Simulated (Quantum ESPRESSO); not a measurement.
Entries from a set of simulations; values are calculated unless marked as measured.

### Monolayer T-PtSe2, strain -1 %: surface electronic structure

The cell holds 3 atoms: 2 Se and 1 Pt. Cell: a = 3.687 Å, b = 3.687 Å, c = 17.531 Å, α = 90.0°, β = 90.0°, γ = 120.0°. It derives from PtSe2. How the cell was made: sheets cut from a layered crystal; 1 sheet; biaxial strain (%): -1.; then relaxed. Regions: L1, 1 atom (1 Se); L2, 1 atom (1 Pt); L3, 1 atom (1 Se). Vacuum lies along c.

```xyz
3
Lattice="3.6868 0.0000 0.0000 -1.8434 3.1928 0.0000 0.0000 0.0000 17.5310" Properties=species:S:1:pos:R:3
Se    0.0000    2.1286   10.0627
Pt    0.0000    0.0000    8.7655
Se    1.8434    1.0643    7.4683
```

* method: DFT, PBEsol, plane waves, ultrasoft GBRV pseudopotentials, scalar-relativistic
* program: Quantum ESPRESSO 7.5
* settings of one run: cutoff 544.2 eV, 12×12×1 k-mesh, fd occupations, smearing width 0.02 eV, gbrv-pbesol-1.5, 22 bands, spectral half width 0.1 eV, supercell matrix ([1, 0, 0], [0, 1, 0], [0, 0, 1]), weights of the smooth orbitals' plane-wave coefficients, renormalised
* notes: Spin–orbit coupling is left out, which matters for the heavy atoms here. The affinity uses the Kohn–Sham gap, which is too small, so the true affinity is lower and the true ionisation potential usually higher.
* ionisation potential: 5.71 eV
* electron affinity (Kohn–Sham): 4.33 eV

The valence top of monolayer T-PtSe2, strain -1 % lies 5.71 eV below the vacuum and the lowest empty level 4.33 eV. The gap on the path is indirect, from a point between K and Γ to a point between Γ and M.

Measured cost of this study's runs, whether or not they are used above (PtSe2, 3 atoms, cutoff 544.2 eV), on shared hosts:

| program | run | level | k-mesh | hardware | wall time |
| --- | --- | --- | --- | --- | --- |
| Quantum ESPRESSO's pw.x | SCF | PBEsol | 12×12×6 | 4 MPI ranks of Intel Xeon Platinum 8488C (Sapphire Rapids) | 16 s |
| Quantum ESPRESSO's projwfc.x | projections | PBEsol | 12×12×6 | 4 MPI ranks of Intel Xeon Platinum 8488C (Sapphire Rapids) | 1.9 s |
| Quantum ESPRESSO's pw.x | relaxation of atoms | PBEsol+D3(BJ) | 6×6×1 | 4 MPI ranks of Intel Xeon Platinum 8488C (Sapphire Rapids) | 45 s |
| Quantum ESPRESSO's pw.x | SCF | PBEsol | 12×12×1 | 4 MPI ranks of Intel Xeon Platinum 8488C (Sapphire Rapids) | 20 s |
| Quantum ESPRESSO's pp.x and average.x | post-processing | PBEsol | 12×12×1 | 1 thread of Intel Xeon Platinum 8488C (Sapphire Rapids) | 3.2 s |
| Quantum ESPRESSO's pw.x | bands at fixed density | PBEsol | – | 4 MPI ranks of Intel Xeon Platinum 8488C (Sapphire Rapids) | 33 s |

Each time is that of one step. Some steps read the files of earlier runs, which need not all be listed here.

[Logs are printed without paths, hosts, clocks, repeated set-up lines and the standing remarks that a program may print on its own settings, such as how far it seeks lower states.]

[Hosts, paths, dates, database ids (printed as entryN), source tags and the programs' standing remarks are cut or masked in the printed files.]

[Maps of the electrostatic potential energy from the unnamed code leave out the sawtooth potential of an applied field or a dipole correction, so their vacuum need not be flat; work functions include it.]
